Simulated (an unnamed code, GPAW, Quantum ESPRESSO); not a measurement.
## Monolayer T-TiS2: surface electronic structure

Wanted: the bands by layer, the work function or ionisation potential, and valence spectra of monolayer T-TiS2.

Method: DFT, PBEsol, plane-wave PAW, default files, scalar-relativistic, in the first sound run; inputs show where later runs differ, in the unnamed code, Quantum ESPRESSO 7.5 and GPAW 26.7.0.

This is a report of a sequence of runs, with most program output left out.

The database entry behind the starting cell is an old determination (1949), so it need not match the best structure at ambient conditions.

### Step 1. The structure

The structure is trigonal, space group P-3m1 (No. 164). The conventional cell has a = 3.412 Å, b = 3.412 Å, c = 5.695 Å, α = 90.00°, β = 90.00°, γ = 120.00°. Ti has 6 S at 2.43 Å nearest. S has 3 Ti at 2.43 Å nearest. Farther neighbours and most contacts between anions are not listed.

Structure file:

```cif
data_structure
_symmetry_space_group_name_H-M 'P-3m1'
_symmetry_Int_Tables_number 164
_cell_length_a 3.4120
_cell_length_b 3.4120
_cell_length_c 5.6950
_cell_angle_alpha 90.000
_cell_angle_beta 90.000
_cell_angle_gamma 120.000
_cell_volume 57.42
loop_
_atom_site_label
_atom_site_type_symbol
_atom_site_symmetry_multiplicity
_atom_site_Wyckoff_symbol
_atom_site_fract_x
_atom_site_fract_y
_atom_site_fract_z
_atom_site_occupancy
Ti1 Ti 1 a 0.00000 0.00000 0.00000 1
S1 S 2 d 0.66667 0.33333 0.75000 1
```

### Step 2. The crystal that the slab is cut from

The crystal itself, as given and without relaxation, is the reference for what the surface changes.

input.yaml reads:

```yaml
crystal:
  lattice:
    - [3.412, 0.0, 0.0]
    - [-1.706, 2.9548786777, 0.0]
    - [0.0, 0.0, 5.695]
  atoms:
    - { symbol: Ti, position: [0.0, 0.0, 0.0] }
    - { symbol: S, position: [0.6666666667, 0.3333333333, 0.75] }
    - { symbol: S, position: [0.3333333333, 0.6666666667, 0.25] }
kpoints:
  mp_grid: { grid: [12, 12, 6] }
scf:
  occupations: { method: fermi_dirac, width: 0.02 }
  n_extra_bands: 12
hamiltonian:
  xc: pbesol
  pseudopotentials: { kind: paw }
output:
  forces: true
  stress: true
  efg: { contact_densities: true }
  dos:
    projected: true
    de: 0.05
    e_range: [-30, 12]
    nscf_kmesh: { grid: [12, 12, 8] }
```

Command:

```bash
$ dft run input.yaml --threads 4 --pin off --max-ram 12288MiB --backend cpu --events-out ev --progress --plain --runs-dir out
```

It took 5 s on 4 threads of Intel Xeon Platinum 8375C at 2.90GHz (Ice Lake), shared host; peak memory 0.49 GiB.

This step gave:

```yaml
free_energy: -4247.7207 eV
energy_at_zero_smearing: -4247.7202 eV
smearing_term_ts: 8.95e-4 eV
fermi_energy: 7.712 eV
symmetry_operations: 12
pressure: -3.549 GPa
zero_of_energy: Fermi level
share_of_occupied_states_in_no_projected_shell: 0.0096 of the occupied states in the window
dos_at_the_fermi_level: 0.2128 states/eV/cell
```

The DOS has structure finer than the step of the table below, so its rows give means over 1 eV, whole bins alone (the curve runs from -15.2 to 10.8 eV). Peaks (eV: height): total -11.8: 7.61, -2.7: 9.45, 1.6: 7.83, 1.8: 6.77; S 3p -4.4: 3.67, -2.7: 5.88, -1.4: 2.47, 3.3: 1.55; Ti 3d -2.7: 3.30, 0.7: 3.50, 1.6: 6.78, 1.8: 5.60; S 3s -11.8: 6.85; Ti 4s -13.2: 0.243, 8.2: 0.423, 9.4: 0.289, 10.2: 0.191.

* holds the states left over by the projection beside any projected weight of its own. DOS against E, zero at the Fermi level; means over each step; values in states/eV/cell:

| E (eV) | total | S 3p | Ti 3d | S 3s | Ti 4s | Ti 4p* |
| --- | --- | --- | --- | --- | --- | --- |
| -14 | 0.0555 | 4.7e-4 | 2.7e-5 | 0.0319 | 0.0229 | 7.1e-5 |
| -13 | 0.797 | 0.0205 | 0.00837 | 0.548 | 0.215 | 0.00410 |
| -12 | 3.15 | 0.0522 | 0.224 | 2.75 | 0.0949 | 0.0204 |
| -11 | 0 | 0 | 0 | 0 | 0 | 0 |
| -10 | 0 | 0 | 0 | 0 | 0 | 0 |
| -9 | 0 | 0 | 0 | 0 | 0 | 0 |
| -8 | 0 | 0 | 0 | 0 | 0 | 0 |
| -7 | 0 | 0 | 0 | 0 | 0 | 0 |
| -6 | 0 | 0 | 0 | 0 | 0 | 0 |
| -5 | 1.32 | 0.945 | 0.229 | 0.0274 | 0.105 | 0.0147 |
| -4 | 2.43 | 1.84 | 0.395 | 0.0702 | 0.0838 | 0.0407 |
| -3 | 3.84 | 2.56 | 1.11 | 0.0655 | 0.0447 | 0.0615 |
| -2 | 2.64 | 2.04 | 0.472 | 0.0647 | 0.0193 | 0.0491 |
| -1 | 1.57 | 1.28 | 0.240 | 0.0194 | 0.00373 | 0.0274 |
| 0 | 0.778 | 0.267 | 0.476 | 0.0108 | 0.00605 | 0.0179 |
| 1 | 2.63 | 0.496 | 2.05 | 0.0167 | 0.0140 | 0.0466 |
| 2 | 2.79 | 0.427 | 2.30 | 0.00896 | 0.0338 | 0.0224 |
| 3 | 2.43 | 0.858 | 1.37 | 0.0709 | 0.00424 | 0.120 |
| 4 | 1.57 | 0.550 | 0.870 | 0.0747 | 0.00914 | 0.0687 |
| 5 | 3.0e-4 | 0 | 0 | 0 | 6.5e-6 | 2.9e-4 |
| 6 | 0.317 | 0.00974 | 0.00582 | 0.00284 | 0.0148 | 0.284 |
| 7 | 1.71 | 0.0864 | 0.0274 | 0.0334 | 0.221 | 1.34 |
| 8 | 2.29 | 0.129 | 0.0349 | 0.0856 | 0.359 | 1.68 |
| 9 | 2.54 | 0.0828 | 0.0311 | 0.0244 | 0.156 | 2.25 |
| 10 | 2.74 | 0.0685 | 0.0247 | 0.0203 | 0.137 | 2.48 |

This run's widths, added to any smearing of the DOS itself: Gaussian 0.15 eV, Lorentzian 0.2 eV plus 0.03 an eV of depth. The intensity by binding energy, zero at the Fermi level; values in % of the maximum within 13 eV:

| binding energy (eV) | 21.2 eV | 150 eV | 1486.7 eV | 2984.3 eV | 5950 eV |
| --- | --- | --- | --- | --- | --- |
| -1.0 | 0.861 | 0.917 | 0.591 | 0.375 | 0.256 |
| -0.5 | 1.37 | 1.44 | 0.905 | 0.558 | 0.367 |
| 0.0 | 4.11 | 4.27 | 2.57 | 1.50 | 0.912 |
| 0.5 | 12.5 | 13.0 | 7.91 | 4.56 | 2.68 |
| 1.0 | 24.7 | 25.8 | 15.8 | 9.10 | 5.40 |
| 1.5 | 43.0 | 45.1 | 28.6 | 16.7 | 10.1 |
| 2.0 | 44.2 | 46.1 | 27.9 | 16.6 | 10.3 |
| 2.5 | 72.0 | 72.6 | 36.2 | 20.9 | 12.7 |
| 3.0 | 64.7 | 65.5 | 33.7 | 19.4 | 11.8 |
| 3.5 | 35.8 | 37.3 | 22.3 | 13.8 | 9.25 |
| 4.0 | 36.0 | 37.9 | 24.3 | 15.0 | 9.85 |
| 4.5 | 42.7 | 44.8 | 28.3 | 17.3 | 11.2 |
| 5.0 | 21.0 | 22.0 | 14.1 | 8.86 | 6.05 |
| 5.5 | 5.57 | 5.92 | 3.90 | 2.52 | 1.77 |
| 6.0 | 2.09 | 2.30 | 1.65 | 1.14 | 0.858 |
| 6.5 | 1.22 | 1.41 | 1.15 | 0.851 | 0.689 |
| 7.0 | 0.825 | 1.04 | 0.979 | 0.776 | 0.667 |
| 7.5 | 0.606 | 0.849 | 0.945 | 0.797 | 0.717 |
| 8.0 | 0.467 | 0.762 | 1.00 | 0.891 | 0.830 |
| 8.5 | 0.373 | 0.747 | 1.16 | 1.07 | 1.02 |
| 9.0 | 0.306 | 0.803 | 1.44 | 1.36 | 1.32 |
| 9.5 | 0.256 | 0.957 | 1.93 | 1.87 | 1.84 |
| 10.0 | 0.217 | 1.29 | 2.86 | 2.81 | 2.78 |
| 10.5 | 0.187 | 2.05 | 4.84 | 4.80 | 4.78 |
| 11.0 | - | 4.20 | 10.3 | 10.3 | 10.3 |
| 11.5 | - | 14.2 | 35.6 | 35.5 | 35.5 |
| 12.0 | - | 39.3 | 98.9 | 98.9 | 98.9 |
| 12.5 | - | 20.9 | 54.8 | 54.9 | 55.0 |
| 13.0 | - | 9.81 | 27.0 | 27.3 | 27.5 |
| 13.5 | - | 4.96 | 13.9 | 14.0 | 14.2 |
| 14.0 | - | 2.04 | 5.45 | 5.48 | 5.52 |
| 14.5 | - | 1.10 | 2.82 | 2.82 | 2.83 |
| 15.0 | - | 0.726 | 1.79 | 1.79 | 1.79 |

Recipe: projected DOS times atomic cross section and asymmetry factor (unpolarised light, 45° from the beam), occupied states only, Fermi edge at 300 K, a Lorentzian width of 0.2 eV growing by 0.03 eV per eV of binding energy, and a resolution of 0.15 eV. Curves are cut 10 eV under the photon energy, above any shell that the free atom's threshold puts out of reach, or at the lower edge of the window: 10.9 eV at 21.2 eV, 15.2 eV at 150 eV, 15.2 eV at 1486.7 eV, 15.2 eV at 2984.3 eV and 15.2 eV at 5950 eV. Matrix elements of the solid and inelastic losses aren't modelled, nor non-dipole terms, which matter above 3 keV.

How the area divides among the shells (%):

| shell | 21.2 eV | 150 eV | 1486.7 eV | 2984.3 eV | 5950 eV |
| --- | --- | --- | --- | --- | --- |
| Ti 4s | 0.1 | 0.5 | 2.0 | 2.9 | 3.8 |
| Ti 3d | 45.7 | 35.5 | 4.6 | 1.8 | 0.7 |
| S 3s | 0.0 | 16.7 | 53.5 | 67.1 | 77.5 |
| S 3p | 54.1 | 47.2 | 39.7 | 28.0 | 17.9 |

Cross sections used, in Mb an electron:

| shell | 21.2 eV | 150 eV | 1486.7 eV | 2984.3 eV | 5950 eV |
| --- | --- | --- | --- | --- | --- |
| Ti 4s | 0.081 | 0.013 | 2.3e-4 | 5.1e-5 | 1.0e-5 |
| Ti 3d | 2.5 | 0.16 | 9.2e-5 | 5.6e-6 | 3.0e-7 |
| S 3s | - | 0.067 | 9.8e-4 | 2.0e-4 | 3.4e-5 |
| S 3p | 1.1 | 0.071 | 2.5e-4 | 2.7e-5 | 2.5e-6 |

At this lattice the functional leaves a pressure of -3.5 GPa, which narrows the bands against the functional's own equilibrium. At the Fermi level the DOS is 0.21 states/eV a cell, and on the broadened curves Ti 3d holds 53 % of the total there.

### Step 3. Relaxing the atoms

System of this step: TiS2. The cell holds 3 atoms: 2 S and 1 Ti. Cell: a = 3.412 Å, b = 3.412 Å, c = 17.848 Å, α = 90.0°, β = 90.0°, γ = 120.0°. It derives from TiS2. How the cell was made: sheets cut from a layered crystal; 1 sheet. Regions: L1, 1 atom (1 S); L2, 1 atom (1 Ti); L3, 1 atom (1 S). Vacuum lies along c.

The cut or typed positions aren't at rest, and spectra shift with geometry, so the relaxation comes first. A dispersion term is on.

input.yaml reads:

```yaml
crystal:
  lattice:
    - [3.412, 0.0, 0.0]
    - [-1.706, 2.954878678, 0.0]
    - [0.0, 0.0, 17.8475]
  atoms:
    - { symbol: S, position: [0.333333333, 0.666666667, 0.579773077] }
    - { symbol: Ti, position: [0.0, 0.0, 0.5] }
    - { symbol: S, position: [0.666666667, 0.333333333, 0.420226923] }
kpoints:
  mp_grid: { grid: [6, 6, 1] }
scf:
  occupations: { method: fermi_dirac, width: 0.02 }
  n_extra_bands: 8
hamiltonian:
  xc: pbesol
  pseudopotentials: { kind: paw }
  dispersion: d3bj
output:
  forces: true
  write_potential: true
  volumetric_format: []
relax:
  f_tol: 0.03
  max_steps: 45
```

Wall time 1.6 s (4 threads); peak memory 0.51 GiB.

The steps of the relaxation:

| step | energy less that of the first step (eV) | largest force component (eV/Å) |
| --- | --- | --- |
| 1 | 0.0000 | 0.3231 |
| 2 | -0.0098 | 0.0283 |
| 3 | -0.0098 | 0.0284 |

Forces are held to the 12 operations that the run works with; a distortion that breaks them can't arise in this run.

The atoms that moved most (Å):

| atom | dx | dy | dz | length |
| --- | --- | --- | --- | --- |
| S1 | 0.000 | 0.000 | -0.033 | 0.033 |
| S3 | 0.000 | 0.000 | 0.033 | 0.033 |

Final coordinates:

```cif
data_structure
_symmetry_space_group_name_H-M 'P 1'
_symmetry_Int_Tables_number 1
_cell_length_a 3.4120
_cell_length_b 3.4120
_cell_length_c 17.8475
_cell_angle_alpha 90.000
_cell_angle_beta 90.000
_cell_angle_gamma 120.000
_cell_volume 179.94
loop_
_atom_site_label
_atom_site_type_symbol
_atom_site_fract_x
_atom_site_fract_y
_atom_site_fract_z
_atom_site_occupancy
S1 S 0.33333 0.66667 0.57794 1
Ti2 Ti 0.00000 0.00000 0.50000 1
S3 S 0.66667 0.33333 0.42206 1
```

A gap read on the k-mesh alone can miss the band edges.

Numbers from this step:

| Quantity | Value |
| --- | --- |
| free energy | -4248.2528 eV |
| energy at zero smearing | -4248.2515 eV |
| smearing term TS | 0.002652 eV |
| Fermi energy | -1.450 eV |
| gap on the k-mesh | 0.05780 eV |
| ionisation potential, upper face | 5.791 eV |
| upper vacuum level less the lowest empty level (Kohn–Sham affinity) | 5.733 eV |
| ionisation potential, lower face | 5.791 eV |

The relaxation ends 3.3 meV an atom lower, with a largest force component of 0.028 eV/Å.

### Step 4. Layer-resolved bands, DOS and potential

The main run: bands along the zone's path, the projected DOS and the planar potential.

input.yaml reads:

```yaml
crystal:
  lattice:
    - [3.4120000002, 0.0, 0.0]
    - [-1.7060000001, 2.9548786779, 0.0]
    - [0.0, 0.0, 17.8475]
  atoms:
    - { symbol: S, position: [0.3333333333, 0.6666666667, 0.5779361553] }
    - { symbol: Ti, position: [0.0, 0.0, 0.5] }
    - { symbol: S, position: [0.6666666667, 0.3333333333, 0.4220638447] }
kpoints:
  mp_grid: { grid: [12, 12, 1] }
scf:
  occupations: { method: fermi_dirac, width: 0.02 }
  n_extra_bands: 8
hamiltonian:
  xc: pbesol
  pseudopotentials: { kind: paw }
output:
  forces: true
  write_potential: true
  volumetric_format: []
  efg: { contact_densities: true }
  dos:
    projected: true
    de: 0.05
    e_range: [-30, 12]
    method: { smearing: { sigma: 0.12, scheme: gaussian } }
  eigenstates:
    kpoints:
      - [0.33333333, 0.33333333, 0.0]
      - [0.31666667, 0.31666667, 0.0]
      - [0.3, 0.3, 0.0]
      - [0.28333333, 0.28333333, 0.0]
      - [0.26666667, 0.26666667, 0.0]
      - [0.25, 0.25, 0.0]
      # [... 40 more points ...]
      - [0.36666667, 0.26666667, 0.0]
      - [0.35, 0.3, 0.0]
    e_range: [-8.0, 6.0]
    unfold:
      supercell_matrix: [[1, 0, 0], [0, 1, 0], [0, 0, 1]]
      layers:
        axis: 3
        edges: [0.197943, 0.441548, 0.466382, 0.533618, 0.558452, 0.802057]
```

Wall time 3.1 s (4 threads); peak memory 0.58 GiB; 10 s of CPU time.

This step gave:

```
free energy                                                         : -4247.6656 eV
energy at zero smearing                                             : -4247.6653 eV
smearing term TS                                                    : 6.94e-4 eV
Fermi energy                                                        : -1.449 eV
gap on the k-mesh                                                   : 0.06963 eV
zero of energy                                                      : valence-band maximum
share of occupied states in no projected shell                      : 0.0097 of the occupied states in the window
ionisation potential, upper face                                    : 5.793 eV
upper vacuum level less the lowest empty level (Kohn–Sham affinity) : 5.723 eV
ionisation potential, lower face                                    : 5.793 eV
```

A(k,E), total over k along the path and E. Zero: valence-band maximum.

Ten even steps from '_' (0.01 eV⁻¹) to '@' (4.49 eV⁻¹), each cell a mean:
```
++----::..::==##++==::______..--------::__________..------++
______..::::..______________________________________________
________........____________________....::::::::......______
########**++======--::______::--++****++++++++++++****######
========--------======------====::..________________..----==
________..::::------++##**##++==----::..__________----..____
______________________--%%==______....::----------..________
__________________..--++..====::____________________________
__________..----==##**..__..++####++--..____________________
______..--::__::----..------..::..::==****==----::__________
__..--::__..--::--..____________::______..--====++**==--..__
@@##++--==++==--..______________::--..............::==++%%@@
..::==####--::------++######++----====--++**********##==--..
__..--::..----..::--::______..--::..::--..____________--..__
++==....--++**##==..____________--**++--------------::::==++
********==::____..------::------::__..--::________....--++**
________________________..______________::--......::----____
____________________________________________::--::..________
____________________________________________________________
____________________________________________________________
____________________________________________________________
____________________________________________________________
```
Columns: k along the path (Å⁻¹) from 0 to 2.90; rows upwards: E (eV) from -7.67 to 3.27.

A(k,E), top over k along the path and E. Zero: valence-band maximum.

Ten even steps from '0' (0.00 eV⁻¹) to '9' (1.33 eV⁻¹), each cell a mean:
```
211111243210001222110000002112
000011000000000000000000000000
000000000000000000000000000000
111111111110001122211000000111
001111112222222210000000000000
000000011122122111100000011000
000000000003740000011111100000
000000000035144100000000000000
000002444761015676410000000000
000132023313331202367544300000
013300223100000020001344564310
974334331000000023111111114589
234663232234443223424555556432
013212311210001210231000000310
541135553000000025433333332245
566641001222222210132001111255
000000000000000000001310123200
000000000000000000000022210000
000000000000000000000000000000
000000000000000000000000000000
000000000000000000000000000000
000000000000000000000000000000
```
Columns: k along the path (Å⁻¹) from 0 to 2.90; rows upwards: E (eV) from -7.67 to 3.27.

A(k,E), middle over k along the path and E. Zero: valence-band maximum.

Values in eV⁻¹, 12 rows by 16 columns, each cell a mean:
```
0.75 0.59 0.55 0.76 0.81 0.33 0.06 0.15 0.54 0.62 0.35 0.09 0.08 0.21 0.55 0.74
1.29 1.21 0.95 0.77 0.55 0.16 0.06 0.08 0.37 0.78 1.09 1.10 1.10 1.19 1.38 1.30
0.93 0.98 1.16 1.15 1.14 1.33 0.78 1.13 1.02 0.60 0.43 0.57 0.69 0.66 0.85 0.91
0.05 0.05 0.07 0.10 0.13 0.28 1.21 0.69 0.38 0.52 0.53 0.51 0.52 0.43 0.09 0.05
0.02 0.02 0.06 0.15 0.25 0.51 0.14 0.38 0.44 0.29 0.12 0.06 0.05 0.03 0.03 0.02
0.10 0.22 0.17 0.22 0.31 0.10 0.13 0.09 0.16 0.14 0.30 0.35 0.34 0.34 0.22 0.09
0.64 0.56 0.60 0.39 0.41 0.53 0.80 0.67 0.44 0.49 0.39 0.58 0.64 0.62 0.59 0.66
0.15 0.20 0.27 0.63 0.49 0.35 0.12 0.23 0.42 0.49 0.45 0.16 0.09 0.09 0.19 0.16
0.46 0.41 0.41 0.23 0.31 0.38 0.37 0.38 0.36 0.29 0.32 0.21 0.13 0.15 0.30 0.46
0.02 0.02 0.01 0.01 0.01 0.02 0.03 0.02 0.02 0.01 0.02 0.15 0.21 0.20 0.08 0.02
0.01 0.01 0.01 0.01 0.01 0.01 0.01 0.01 0.01 0.01 0.01 0.01 0.01 0.01 0.01 0.01
0.00 0.00 0.00 0.00 0.00 0.00 0.00 0.00 0.00 0.00 0.00 0.00 0.00 0.00 0.00 0.00
```
Columns: k along the path (Å⁻¹) from 0 to 2.90; rows upwards: E (eV) from -7.67 to 3.27.

Peaks of A(k,E) at the labelled points: for each region the eleven nearest the zero at most, each over 6 % of that point's highest, and the highest may be left out; weight and spread sum the levels within three half widths or 0.3 eV, so near peaks share levels. Peaks of the spectral function, the first 40 of 60 rows:

| point | weight on | E (eV) | A (1/eV) | weight near the peak | rms spread of levels (eV) |
| --- | --- | --- | --- | --- | --- |
| K | total | -4.27 | 8.796 | 3 | 0.074 |
| K | total | -4.13 | 5.781 | 3 | 0.074 |
| K | total | -2.65 | 4.711 | 3 | 0.122 |
| K | total | -2.39 | 8.33 | 3 | 0.122 |
| K | total | 1.03 | 4.126 | 1 | 0 |
| K | total | 1.63 | 7.989 | 2 | 0 |
| K | total | 3.29 | 7.951 | 2 | 0 |
| K | top | -4.27 | 2.415 | 0.866 | 0.077 |
| K | top | -4.13 | 1.779 | 0.866 | 0.077 |
| K | top | -2.65 | 1.735 | 0.915 | 0.128 |
| K | top | -2.39 | 2.24 | 0.915 | 0.128 |
| K | top | 1.03 | 0.178 | 0.041 | 0 |
| K | top | 1.63 | 0.63 | 0.158 | 0 |
| K | top | 3.29 | 1.065 | 0.268 | 0 |
| K | middle | -4.27 | 1.936 | 0.576 | 0.063 |
| K | middle | -2.39 | 2.614 | 0.705 | 0.069 |
| K | middle | 1.03 | 2.941 | 0.713 | 0 |
| K | middle | 1.63 | 5.879 | 1.474 | 0 |
| K | middle | 3.29 | 4.75 | 1.194 | 0 |
| Γ | total | -4.65 | 3.983 | 1 | 0 |
| Γ | total | -2.91 | 7.933 | 2 | 0 |
| Γ | total | -1.37 | 4.003 | 1 | 0 |
| Γ | total | 0.01 | 8.275 | 2 | 0 |
| Γ | total | 0.39 | 8.343 | 2 | 0 |
| Γ | total | 1.13 | 4.122 | 1 | 0 |
| Γ | top | -4.65 | 1.003 | 0.252 | 0 |
| Γ | top | -2.91 | 1.36 | 0.342 | 0 |
| Γ | top | -1.37 | 1.189 | 0.299 | 0 |
| Γ | top | 0.01 | 2.97 | 0.746 | 0 |
| Γ | top | 0.39 | 0.493 | 0.09 | 0 |
| Γ | top | 1.13 | 0.649 | 0.157 | 0 |
| Γ | middle | -4.65 | 1.503 | 0.377 | 0 |
| Γ | middle | -2.91 | 3.49 | 0.881 | 0 |
| Γ | middle | -1.37 | 0.652 | 0.159 | 0 |
| Γ | middle | 0.01 | 0.689 | 0.109 | 0 |
| Γ | middle | 0.39 | 5.807 | 1.449 | 0 |
| Γ | middle | 1.13 | 1.878 | 0.454 | 0 |
| M | total | -5.33 | 3.962 | 1 | 0 |
| M | total | -4.11 | 4.017 | 1 | 0 |
| M | total | -2.83 | 7.199 | 2 | 0.027 |

The DOS has structure finer than the step of the table below, so its rows give means over 1 eV, whole bins alone (the curve runs from -15.4 to 5.80 eV). Peaks (eV: height): total -12.0: 7.05, -4.1: 5.69, -2.8: 8.57, 1.5: 7.07; S 3p -4.1: 4.43, -2.8: 5.39, -1.8: 3.43, -1.4: 2.54; Ti 3d -2.8: 2.94, 0.7: 2.51, 1.5: 5.81, 3.0: 2.38; S 3s -12.0: 6.21; Ti 4s -13.4: 0.262, -13.1: 0.270, -12.7: 0.265, -12.4: 0.202.

* holds the states left over by the projection beside any projected weight of its own. DOS against E, zero at the valence-band maximum; means over each step; values in states/eV/cell:

| E (eV) | total | S 3p | Ti 3d | S 3s | Ti 4s | Ti 4p* |
| --- | --- | --- | --- | --- | --- | --- |
| -14 | 0.0739 | 0.00108 | 7.5e-5 | 0.0418 | 0.0307 | 8.1e-5 |
| -13 | 0.774 | 0.0204 | 0.00650 | 0.518 | 0.224 | 0.00448 |
| -12 | 3.15 | 0.0411 | 0.237 | 2.76 | 0.0853 | 0.0215 |
| -11 | 4.1e-5 | 0 | 0 | 3.7e-5 | 0 | 0 |
| -10 | 0 | 0 | 0 | 0 | 0 | 0 |
| -9 | 0 | 0 | 0 | 0 | 0 | 0 |
| -8 | 0 | 0 | 0 | 0 | 0 | 0 |
| -7 | 0 | 0 | 0 | 0 | 0 | 0 |
| -6 | 0.00164 | 0.00107 | 3.1e-4 | 1.6e-5 | 2.3e-4 | 1.6e-5 |
| -5 | 1.03 | 0.690 | 0.195 | 0.0248 | 0.103 | 0.0137 |
| -4 | 2.97 | 2.19 | 0.533 | 0.0912 | 0.0951 | 0.0592 |
| -3 | 3.81 | 2.50 | 1.17 | 0.0523 | 0.0289 | 0.0553 |
| -2 | 2.44 | 1.95 | 0.365 | 0.0597 | 0.0189 | 0.0453 |
| -1 | 1.66 | 1.43 | 0.194 | 0.0144 | 0.00307 | 0.0250 |
| 0 | 0.850 | 0.202 | 0.606 | 0.0130 | 0.00809 | 0.0214 |
| 1 | 2.79 | 0.539 | 2.18 | 0.00990 | 0.0110 | 0.0495 |
| 2 | 2.45 | 0.379 | 2.02 | 0.00224 | 0.0320 | 0.0222 |
| 3 | 2.26 | 0.791 | 1.26 | 0.0741 | 0.00152 | 0.126 |
| 4 | 1.74 | 0.624 | 0.957 | 0.0842 | 0.00751 | 0.0689 |
| 5 | 0.0890 | 0.00154 | 9.5e-4 | 0.00566 | 0.00999 | 0.0709 |

(Part 1 of 3 ends here.)

[Logs are printed without paths, hosts, clocks, repeated set-up lines and the standing remarks that a program may print on its own settings, such as how far it seeks lower states.]

[Hosts, paths, dates, database ids (printed as entryN), source tags and the programs' standing remarks are cut or masked in the printed files.]

[Maps of the electrostatic potential energy from the unnamed code leave out the sawtooth potential of an applied field or a dipole correction, so their vacuum need not be flat; work functions include it.]
